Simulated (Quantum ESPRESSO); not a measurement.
## AlAs (F-43m): phonons by level of theory

Wanted: the same phonon run on AlAs (F-43m) at several levels.

Calculated with Quantum ESPRESSO 7.5; DFT LDA, scalar-relativistic, plane waves, PseudoDojo norm-conserving pseudopotentials.

This is a report of a sequence of runs, with most program output left out.

## 1. The structure

The structure is cubic, space group F-43m (No. 216). The conventional cell has a = 5.661 Å, b = 5.661 Å, c = 5.661 Å, α = 90.00°, β = 90.00°, γ = 90.00°. Al has 4 As at 2.45 Å nearest. As has 4 Al at 2.45 Å nearest. Farther neighbours are not listed.

## 2. A probe with smearing

Before anything dear is run, a loose run with smearing shows whether this is a metal and how far the cell is from rest.

File probe.in:

```
&CONTROL
  calculation = 'scf'
  prefix      = 'x'
  outdir      = './tmp'
  pseudo_dir  = './pseudo'
  tprnfor     = .true.
  tstress     = .true.
  verbosity   = 'high'
/
&SYSTEM
  ibrav       = 0
  nat         = 2
  ntyp        = 2
  ecutwfc     = 80.0
  occupations = 'smearing'
  smearing    = 'gaussian'
  degauss     = 0.01
/
&ELECTRONS
  conv_thr         = 1.0d-07
  mixing_beta      = 0.7
  electron_maxstep = 100
/
ATOMIC_SPECIES
 Al     26.9815  Al.upf
 As     74.9216  As.upf
CELL_PARAMETERS angstrom
    -2.830400000    0.000000000    2.830400000
     0.000000000    2.830400000    2.830400000
    -2.830400000    2.830400000    0.000000000
ATOMIC_POSITIONS crystal
 Al     0.000000000   0.000000000   0.000000000
 As     0.250000000   0.250000000   0.250000000
K_POINTS automatic
 6 6 6 0 0 0
```

The run is started by

```bash
$ OMP_NUM_THREADS=1 mpirun -n 4 pw.x -nk 4 -in probe.in > probe.out
```

Elapsed: 6.1 s, on 4 MPI ranks of Arm Neoverse N1, shared host; 24 s of CPU time.

Numbers from this step:

- volume per atom: 22.67 Å³
- pressure: -1.522 GPa
- gap on the k-mesh: 1.349 eV

A gap of 1.3 eV opens on this mesh, so the crystal is taken as an insulator; the start stands at -1.5 GPa.

## 3. Relaxing the cell and atoms

The relaxation runs at a cutoff a fifth above that of the response, since stress converges more slowly with the basis than frequencies do. Forces and stress are brought to rest with tight thresholds.

File relax.in:

```
&CONTROL
  calculation   = 'vc-relax'
  prefix        = 'x'
  outdir        = './tmp'
  pseudo_dir    = './pseudo'
  tprnfor       = .true.
  tstress       = .true.
  forc_conv_thr = 2.0d-05
  etot_conv_thr = 1.0d-07
  nstep         = 40
/
&SYSTEM
  ibrav       = 0
  nat         = 2
  ntyp        = 2
  ecutwfc     = 96
  occupations = 'fixed'
  nbnd        = 11
/
&ELECTRONS
  conv_thr         = 1.0d-11
  mixing_beta      = 0.7
  electron_maxstep = 100
/
&IONS
/
&CELL
  press_conv_thr = 0.2
/
ATOMIC_SPECIES
 Al     26.9815  Al.upf
 As     74.9216  As.upf
CELL_PARAMETERS angstrom
    -2.830400000    0.000000000    2.830400000
     0.000000000    2.830400000    2.830400000
    -2.830400000    2.830400000    0.000000000
ATOMIC_POSITIONS crystal
 Al     0.000000000   0.000000000   0.000000000
 As     0.250000000   0.250000000   0.250000000
K_POINTS automatic
 10 10 10 0 0 0
```

The run is started by

```bash
$ OMP_NUM_THREADS=1 mpirun -n 4 pw.x -nk 4 -in relax.in > relax.out
```

The job ended after 87 s (4 MPI ranks; 5.8 min of CPU time).

Step by step:

| step | energy less that of the first step (eV) | largest force (eV/Å) | pressure (GPa) | volume (Å³) |
| --- | --- | --- | --- | --- |
| 1 | 0.0000 | 0.0000 | -1.41 | 45.35 |
| 2 | -0.0024 | 0.0000 | -0.90 | 45.02 |
| 3 | -0.0039 | 0.0000 | -0.11 | 44.54 |
| 4 | -0.0039 | 0.0000 | 0.00 | 44.47 |
| 5 | -0.0039 | 0.0000 | 0.00 | 44.47 |
| 6 | -0.0039 | 0.0000 | 0.00 | 44.47 |

| conventional cell, symmetrised | before | after | change |
| --- | --- | --- | --- |
| a (Å) | 5.661 | 5.624 | -0.6 % |
| b (Å) | 5.661 | 5.624 | -0.6 % |
| c (Å) | 5.661 | 5.624 | -0.6 % |
| volume (Å³/atom) | 22.67 | 22.24 | -1.9 % |

The relaxed structure:

```
Al As
1.0
    -2.81205    0.00000    2.81205
     0.00000    2.81205    2.81205
    -2.81205    2.81205    0.00000
Al As
1 1
Direct
  0.00000 0.00000 0.00000
  0.25000 0.25000 0.25000
```

The last row of the table of steps is pw.x's closing run on a basis chosen anew for the final cell, so its energy can jump.

This step gave:

- volume per atom: 22.24 Å³
- pressure: 0 GPa
- gap on the k-mesh: 1.322 eV

The volume changes by -1.9 % from the cell with which this run began.

## 4. Ground state

The response is built on this ground state, so it is converged far tighter than an energy would need. With a gap, occupations are fixed, which also allows the response to an electric field.

File scf.in:

```
&CONTROL
  calculation = 'scf'
  prefix      = 'x'
  outdir      = './tmp'
  pseudo_dir  = './pseudo'
  tprnfor     = .true.
  tstress     = .true.
/
&SYSTEM
  ibrav       = 0
  nat         = 2
  ntyp        = 2
  ecutwfc     = 80.0
  occupations = 'fixed'
  nbnd        = 11
/
&ELECTRONS
  conv_thr         = 1.0d-12
  mixing_beta      = 0.7
  electron_maxstep = 100
/
ATOMIC_SPECIES
 Al     26.9815  Al.upf
 As     74.9216  As.upf
CELL_PARAMETERS angstrom
    -2.812054437    0.000000000    2.812054437
     0.000000000    2.812054437    2.812054437
    -2.812054437    2.812054437    0.000000000
ATOMIC_POSITIONS crystal
 Al     0.000000000   0.000000000   0.000000000
 As     0.250000000   0.250000000   0.250000000
K_POINTS automatic
 12 12 12 0 0 0
```

The run is started by

```bash
$ OMP_NUM_THREADS=1 mpirun -n 4 pw.x -nk 4 -in scf.in > scf.out
```

The job ended after 32 s (4 MPI ranks).

This step gave:

```yaml
pressure: -0.119 GPa
gap_on_the_k_mesh: 1.323 eV
```

The cell stands at -0.12 GPa, close enough for phonons.

## 5. Linear response at Γ

At q = 0 one unit cell holds all displacements; symmetry groups them into irreducible representations that are solved one by one. The response to a field gives ε∞ and the Born charges, which polar modes need.

File ph.in:

```
phonons
&INPUTPH
  prefix = 'x'
  outdir = './tmp'
  fildyn = 'g.dyn'
  tr2_ph = 1.0d-18
  epsil  = .true.
/
0.000000000000 0.000000000000 0.000000000000
```

The run is started by

```bash
$ OMP_NUM_THREADS=1 mpirun -n 4 ph.x -nk 4 -in ph.in > ph.out
```

The job ended after 12 min (4 MPI ranks; 47 min of CPU time).

This step gave:

| Property | Result |
| --- | --- |
| miss of the charge sum rule | 0.006770 e |
| largest acoustic frequency at the zone centre before the sum rule | 4.08 cm⁻¹ |
| highest optical zone-centre mode (no LO-TO term) | 358.9 cm⁻¹ |
| lowest optical zone-centre mode | 358.9 cm⁻¹ |
| mean high-frequency dielectric constant | 9.454 |
| largest Born charge in size (third of the trace) | 2.137 e |

Born charge (rows field, columns displacement), before the sum rule (e), principal values of the symmetric part by kind of site:

| atom | atoms with these values | low | middle | high | mean |
| --- | --- | --- | --- | --- | --- |
| Al1 | 1 | 2.13 | 2.13 | 2.13 | 2.13 |
| As2 | 1 | -2.14 | -2.14 | -2.14 | -2.14 |

In full for Al1:

```
2.13 0.00 0.00
0.00 2.13 0.00
0.00 0.00 2.13
```

High-frequency dielectric tensor:

```
9.45 0.00 0.00
0.00 9.45 0.00
0.00 0.00 9.45
```

The acoustic modes at Γ come out as far as 4.1 cm⁻¹ from zero, where they should vanish, a small numerical error; the Born charges miss their sum rule by 0.0068 e, which is good.

## 6. Zone-centre analysis

A rigid shift of the crystal must cost nothing, but grids and finite bases break this; the acoustic sum rule is imposed before the matrix is diagonalised again. With Born charges the intensities follow, and the static dielectric tensor.

File dynmat.in:

```
&INPUT
  fildyn = 'g.dyn'
  asr    = 'simple'
  fileig = 'dynmat.eig'
  lperm  = .true.
/
```

The run is started by

```bash
$ dynmat.x -in dynmat.in > dynmat.out
```

It took 0.49 s on 1 thread.

Numbers from this step:

```yaml
mean_static_dielectric_constant: 11.43
```

Unit eigenvectors of the mass-weighted matrix after the sum rule; no LO-TO term. Modes at Γ, with each element's share of the kinetic energy:

| mode | frequency (cm⁻¹) | symmetry | Al % | As % |
| --- | --- | --- | --- | --- |
| 1 | 0.0 | acoustic | 26 | 74 |
| 2 | 0.0 | acoustic | 26 | 74 |
| 3 | 0.0 | acoustic | 26 | 74 |
| 4 | 358.9 | T2 | 74 | 26 |
| 5 | 358.9 | T2 | 74 | 26 |
| 6 | 358.9 | T2 | 74 | 26 |

Displacements in mode 4 (358.9 cm⁻¹), the largest set to 1:
```
Al1  0.00  1.00  0.00
As2  0.00 -0.36  0.00
```

Degenerate modes summed, no LO-TO term. Lines of the infrared spectrum (strongest = 100):

| position (cm⁻¹) | lines merged | label | IR intensity, relative |
| --- | --- | --- | --- |
| 359 | 3 | T2 | 100 |

Static dielectric tensor (ions relaxed, fixed cell):

```
11.43  0.00  0.00
 0.00 11.43  0.00
 0.00  0.00 11.43
```

The rule moves no optical mode by more than 0.1 cm⁻¹.

## 7. Modes along a direction of q (1 0 0)

A longitudinal polar mode sets up a macroscopic field that stiffens it; the term hangs on the direction from which q goes to zero.

File dynmat.in:

```
&INPUT
  fildyn = 'g.dyn'
  asr    = 'simple'
  fileig = 'dynmat.eig'
  q(1)   = 1.0
  q(2)   = 0.0
  q(3)   = 0.0
/
```

The run is started by

```bash
$ dynmat.x -in dynmat.in > dynmat.out
```

Elapsed: 0.47 s, on 1 thread.

Numbers from this step:

| Property | Result |
| --- | --- |
| highest mode moved by the LO-TO term | 394.5 cm⁻¹ |

Zone-centre frequencies as printed; negative means imaginary. Modes:

| mode | frequency (cm⁻¹) |
| --- | --- |
| 1 | 0 |
| 2 | 0 |
| 3 | 0 |
| 4 | 358.9 |
| 5 | 358.9 |
| 6 | 394.5 |

The field moves one mode, from 359 to 394 cm⁻¹; the others stay.

## 8. Relaxing the cell and atoms, PBE, PseudoDojo NC

Each level has its own equilibrium cell, and frequencies belong to that cell.

The potential files change with the level, under the same file names as before.

This step: DFT PBE, scalar-relativistic, plane waves, PseudoDojo norm-conserving pseudopotentials (Quantum ESPRESSO 7.5).

Changes to relax.in since step 3:

```diff
@@ -15,3 +15,3 @@
   ntyp        = 2
-  ecutwfc     = 96
+  ecutwfc     = 101
   occupations = 'fixed'
@@ -33,5 +33,5 @@
 CELL_PARAMETERS angstrom
-    -2.830400000    0.000000000    2.830400000
-     0.000000000    2.830400000    2.830400000
-    -2.830400000    2.830400000    0.000000000
+    -2.812054437    0.000000000    2.812054437
+     0.000000000    2.812054437    2.812054437
+    -2.812054437    2.812054437    0.000000000
 ATOMIC_POSITIONS crystal
```

The run is started by

```bash
$ OMP_NUM_THREADS=1 mpirun -n 4 pw.x -nk 4 -in relax.in > relax.out
```

Run time: 2.3 min. Hardware: 4 MPI ranks.

Step by step:

| step | energy less that of the first step (eV) | largest force (eV/Å) | pressure (GPa) | volume (Å³) |
| --- | --- | --- | --- | --- |
| 1 | 0.0000 | 0.0000 | 4.15 | 44.47 |
| 2 | -0.0194 | 0.0000 | 2.44 | 45.42 |
| 3 | -0.0298 | 0.0000 | 0.74 | 46.48 |
| 4 | -0.0310 | 0.0000 | 0.04 | 46.96 |
| 5 | -0.0310 | 0.0000 | 0.00 | 46.98 |
| 6 | -0.0310 | 0.0000 | 0.00 | 46.98 |
| 7 | -0.0310 | 0.0000 | 0.00 | 46.98 |

| conventional cell, symmetrised | before | after | change |
| --- | --- | --- | --- |
| a (Å) | 5.624 | 5.728 | +1.8 % |
| b (Å) | 5.624 | 5.728 | +1.8 % |
| c (Å) | 5.624 | 5.728 | +1.8 % |
| volume (Å³/atom) | 22.24 | 23.49 | +5.6 % |

Final coordinates:

```
Al As
1.0
    -2.86398    0.00000    2.86398
     0.00000    2.86398    2.86398
    -2.86398    2.86398    0.00000
Al As
1 1
Cartesian
  0.0000 0.0000 0.0000
  -1.4320 1.4320 1.4320
```

Numbers from this step:

- volume per atom: 23.49 Å³
- pressure: 0.002 GPa
- gap on the k-mesh: 1.499 eV

The volume changes by +5.6 % from the cell with which this run began.

## 9. Ground state, PBE, PseudoDojo NC

Changes to scf.in since step 4:

```diff
@@ -12,3 +12,3 @@
   ntyp        = 2
-  ecutwfc     = 80.0
+  ecutwfc     = 84.0
   occupations = 'fixed'
@@ -25,5 +25,5 @@
 CELL_PARAMETERS angstrom
-    -2.812054437    0.000000000    2.812054437
-     0.000000000    2.812054437    2.812054437
-    -2.812054437    2.812054437    0.000000000
+    -2.863976934    0.000000000    2.863976934
+     0.000000000    2.863976934    2.863976934
+    -2.863976934    2.863976934    0.000000000
 ATOMIC_POSITIONS crystal
```

The run is started by

```bash
$ OMP_NUM_THREADS=1 mpirun -n 4 pw.x -nk 4 -in scf.in > scf.out
```

Elapsed: 36 s, on 4 MPI ranks.

## 10. Zone-centre response, PBE, PseudoDojo NC

It starts from a fresh copy of the ground state of step 9.

ph.in is that of step 5.

The run is started by

```bash
$ OMP_NUM_THREADS=1 mpirun -n 4 ph.x -nk 4 -in ph.in > ph.out
```

It took 14 min on 4 MPI ranks.

Read from the output:

| Quantity | Value |
| --- | --- |
| miss of the charge sum rule | 0.005840 e |
| largest acoustic frequency at the zone centre before the sum rule | -3.66 cm⁻¹ |
| highest optical zone-centre mode (no LO-TO term) | 346.7 cm⁻¹ |
| lowest optical zone-centre mode | 346.7 cm⁻¹ |
| mean high-frequency dielectric constant | 9.528 |
| largest Born charge in size (third of the trace) | 2.144 e |

Born charge (rows field, columns displacement), before the sum rule (e), principal values of the symmetric part by kind of site:

| atom | atoms with these values | low | middle | high | mean |
| --- | --- | --- | --- | --- | --- |
| Al1 | 1 | 2.14 | 2.14 | 2.14 | 2.14 |
| As2 | 1 | -2.14 | -2.14 | -2.14 | -2.14 |

In full for As2:

```
-2.14  0.00  0.00
 0.00 -2.14  0.00
 0.00  0.00 -2.14
```

The acoustic modes at Γ come out as far as 3.7 cm⁻¹ from zero, where they should vanish, a small numerical error; the Born charges miss their sum rule by 0.0058 e, which is good.

## 11. Zone-centre analysis, PBE, PseudoDojo NC

File dynmat.in:

```
&INPUT
  fildyn = 'g.dyn'
  asr    = 'simple'
  fileig = 'dynmat.eig'
  lperm  = .true.
/
```

The run is started by

```bash
$ dynmat.x -in dynmat.in > dynmat.out
```

Wall time 0.47 s (1 thread).

This step gave:

- mean static dielectric constant: 11.54

Unit eigenvectors of the mass-weighted matrix after the sum rule; no LO-TO term. Modes at Γ, with each element's share of the kinetic energy:

| mode | frequency (cm⁻¹) | symmetry | Al % | As % |
| --- | --- | --- | --- | --- |
| 1 | 0.0 | acoustic | 26 | 74 |
| 2 | 0.0 | acoustic | 26 | 74 |
| 3 | 0.0 | acoustic | 26 | 74 |
| 4 | 346.7 | T2 | 74 | 26 |
| 5 | 346.7 | T2 | 74 | 26 |
| 6 | 346.7 | T2 | 74 | 26 |

With PBE and PseudoDojo NC the highest optical mode lies at 347 cm⁻¹, -3.4 % from the first level, in a cell 5.6 % larger.

## 12. Check by a frozen phonon, PBE, PseudoDojo NC

The atoms are moved along one mode, by 0.015 Å at most in any Cartesian component, and the restoring forces give its frequency without the response code: a check of the response kernel of this functional.

File frozen.in:

```
&CONTROL
  calculation = 'scf'
  prefix      = 'x'
  outdir      = './tmp'
  pseudo_dir  = './pseudo'
  tprnfor     = .true.
/
&SYSTEM
  ibrav       = 0
  nat         = 2
  ntyp        = 2
  ecutwfc     = 84.0
  occupations = 'fixed'
  nbnd        = 11
/
&ELECTRONS
  conv_thr         = 1.0d-11
  mixing_beta      = 0.7
  electron_maxstep = 100
/
ATOMIC_SPECIES
 Al     26.9815  Al.upf
 As     74.9216  As.upf
CELL_PARAMETERS angstrom
    -2.863976934    0.000000000    2.863976934
     0.000000000    2.863976934    2.863976934
    -2.863976934    2.863976934    0.000000000
ATOMIC_POSITIONS crystal
 Al    -0.002618736   0.002618736   0.002618736
 As     0.250943098   0.249056902   0.249056902
K_POINTS automatic
 12 12 12 0 0 0
```

The run is started by

```bash
$ OMP_NUM_THREADS=1 mpirun -n 4 pw.x -nk 4 -in frozen.in > frozen.out
```

It took 1.8 min on 4 MPI ranks; 7.2 min of CPU time.

This step gave:

```
gap on the k-mesh              : 1.442 eV
frequency from the forces      : 346.6 cm⁻¹
frequency from linear response : 346.7 cm⁻¹
```

The forces give 346.6 cm⁻¹ against 346.7 cm⁻¹ from linear response after the sum rule.

## 13. Relaxation, PBE+D3(BJ), GBRV ultrasoft

The potential files change with the level, under the same file names as before.

This step: DFT PBE+D3(BJ), scalar-relativistic, plane waves, GBRV ultrasoft pseudopotentials (Quantum ESPRESSO 7.5).

Changes to relax.in since step 8:

```diff
@@ -12,8 +12,12 @@
 &SYSTEM
-  ibrav       = 0
-  nat         = 2
-  ntyp        = 2
-  ecutwfc     = 101
-  occupations = 'fixed'
-  nbnd        = 11
+  ibrav           = 0
+  nat             = 2
+  ntyp            = 2
+  ecutwfc         = 48
+  ecutrho         = 288.0
+  occupations     = 'fixed'
+  nbnd            = 6
+  vdw_corr        = 'grimme-d3'
+  dftd3_version   = 4
+  dftd3_threebody = .false.
 /
```

The run is started by

```bash
$ OMP_NUM_THREADS=1 mpirun -n 4 pw.x -nk 4 -in relax.in > relax.out
```

The job ended after 36 s (4 MPI ranks; 2.4 min of CPU time).

The steps of the relaxation:

| step | energy less that of the first step (eV) | largest force (eV/Å) | pressure (GPa) | volume (Å³) |
| --- | --- | --- | --- | --- |
| 1 | 0.0000 | 0.0000 | 1.89 | 44.47 |
| 2 | -0.0040 | 0.0000 | 1.13 | 44.90 |
| 3 | -0.0062 | 0.0000 | 0.33 | 45.38 |
| 4 | -0.0064 | 0.0000 | 0.01 | 45.58 |
| 5 | -0.0064 | 0.0000 | 0.00 | 45.58 |
| 6 | -0.0064 | 0.0000 | 0.00 | 45.58 |

| conventional cell, symmetrised | before | after | change |
| --- | --- | --- | --- |
| a (Å) | 5.624 | 5.670 | +0.8 % |
| b (Å) | 5.624 | 5.670 | +0.8 % |
| c (Å) | 5.624 | 5.670 | +0.8 % |
| volume (Å³/atom) | 22.24 | 22.79 | +2.5 % |

Final coordinates:

```xyz
2
Lattice="-2.8352 0.0000 2.8352 0.0000 2.8352 2.8352 -2.8352 2.8352 0.0000" Properties=species:S:1:pos:R:3 pbc="T T T"
Al    0.0000    0.0000    0.0000
As   -1.4176    1.4176    1.4176
```

Read from the output:

```
volume per atom   : 22.79 Å³
pressure          : -0.002 GPa
gap on the k-mesh : 1.439 eV
```

The volume changes by +2.5 % from the cell with which this run began.

## 14. Ground state, PBE+D3(BJ), GBRV ultrasoft

File scf.in:

```
&CONTROL
  calculation = 'scf'
  prefix      = 'x'
  outdir      = './tmp'
  pseudo_dir  = './pseudo'
  tprnfor     = .true.
  tstress     = .true.
/
&SYSTEM
  ibrav           = 0
  nat             = 2
  ntyp            = 2
  ecutwfc         = 40.0
  ecutrho         = 240.0
  occupations     = 'fixed'
  nbnd            = 6
  vdw_corr        = 'grimme-d3'
  dftd3_version   = 4
  dftd3_threebody = .false.
/
&ELECTRONS
  conv_thr         = 1.0d-12
  mixing_beta      = 0.7
  electron_maxstep = 100
/
ATOMIC_SPECIES
 Al     26.9815  Al.upf
 As     74.9216  As.upf
CELL_PARAMETERS angstrom
    -2.835198264    0.000000000    2.835198264
     0.000000000    2.835198264    2.835198264
    -2.835198264    2.835198264    0.000000000
ATOMIC_POSITIONS crystal
 Al     0.000000000   0.000000000   0.000000000
 As     0.250000000   0.250000000   0.250000000
K_POINTS automatic
 12 12 12 0 0 0
```

The run is started by

```bash
$ OMP_NUM_THREADS=1 mpirun -n 4 pw.x -nk 4 -in scf.in > scf.out
```

It took 6.5 s on 4 MPI ranks; 26 s of CPU time.

Numbers from this step:

```yaml
pressure: -0.003000 GPa
```

## 15. Hessian of the dispersion term, PBE+D3(BJ), GBRV ultrasoft

The dispersion term is no part of the electronic response, so its second derivatives are made apart and read by ph.x.

File d3hess.in:

```
&INPUT
  prefix = 'x'
  outdir = './tmp'
  step   = 0.001
/
```

The run is started by

```bash
$ d3hess.x -in d3hess.in > d3hess.out
```

It took 2.5 s on 1 thread.

## 16. Linear response at Γ, PBE+D3(BJ), GBRV ultrasoft

It starts from a fresh copy of the ground state of step 14.

ph.in is that of step 10.

The run is started by

```bash
$ OMP_NUM_THREADS=1 mpirun -n 4 ph.x -nk 4 -in ph.in > ph.out
```

The job ended after 80 s (4 MPI ranks; 5.4 min of CPU time).

This step gave:

```yaml
miss_of_the_charge_sum_rule: 0.004310 e
largest_acoustic_frequency_at_the_zone_centre_before_the_sum_rule: -3.93 cm⁻¹
highest_optical_zone_centre_mode_no_lo_to_term: 359.8 cm⁻¹
lowest_optical_zone_centre_mode: 359.8 cm⁻¹
mean_high_frequency_dielectric_constant: 9.416
largest_born_charge_in_size_third_of_the_trace: 2.130 e
```

Born charge (rows field, columns displacement), before the sum rule (e), principal values of the symmetric part by kind of site:

| atom | atoms with these values | low | middle | high | mean |
| --- | --- | --- | --- | --- | --- |
| Al1 | 1 | 2.13 | 2.13 | 2.13 | 2.13 |
| As2 | 1 | -2.13 | -2.13 | -2.13 | -2.13 |

In full for As2:

```
-2.13  0.00  0.00
 0.00 -2.13  0.00
 0.00  0.00 -2.13
```

The acoustic modes at Γ come out as far as 3.9 cm⁻¹ from zero, where they should vanish, a small numerical error; the Born charges miss their sum rule by 0.0043 e, which is good.

## 17. Modes with the sum rule, PBE+D3(BJ), GBRV ultrasoft

dynmat.in is that of step 11.

The run is started by

```bash
$ dynmat.x -in dynmat.in > dynmat.out
```

It took 0.47 s on 1 thread.

Read from the output:

```
mean static dielectric constant : 11.32
```

Unit eigenvectors of the mass-weighted matrix after the sum rule; no LO-TO term. The modes at Γ (shares of kinetic energy by element, %):

| mode | frequency (cm⁻¹) | symmetry | Al % | As % |
| --- | --- | --- | --- | --- |
| 1 | 0.0 | acoustic | 26 | 74 |
| 2 | 0.0 | acoustic | 26 | 74 |
| 3 | 0.0 | acoustic | 26 | 74 |
| 4 | 359.8 | T2 | 74 | 26 |
| 5 | 359.8 | T2 | 74 | 26 |
| 6 | 359.8 | T2 | 74 | 26 |

With PBE+D3(BJ) and GBRV ultrasoft the highest optical mode lies at 360 cm⁻¹, +0.3 % from the first level, in a cell 2.5 % larger.

(Part 1 of 2 ends here.)

[Host names and launcher messages were left out of these logs when they were recorded.]

[Logs are printed without paths, hosts, clocks, repeated set-up lines and the standing remarks that a program may print on its own settings, such as how far it seeks lower states.]

[Hosts, paths, dates, database ids (printed as entryN), source tags and the programs' standing remarks are cut or masked in the printed files.]
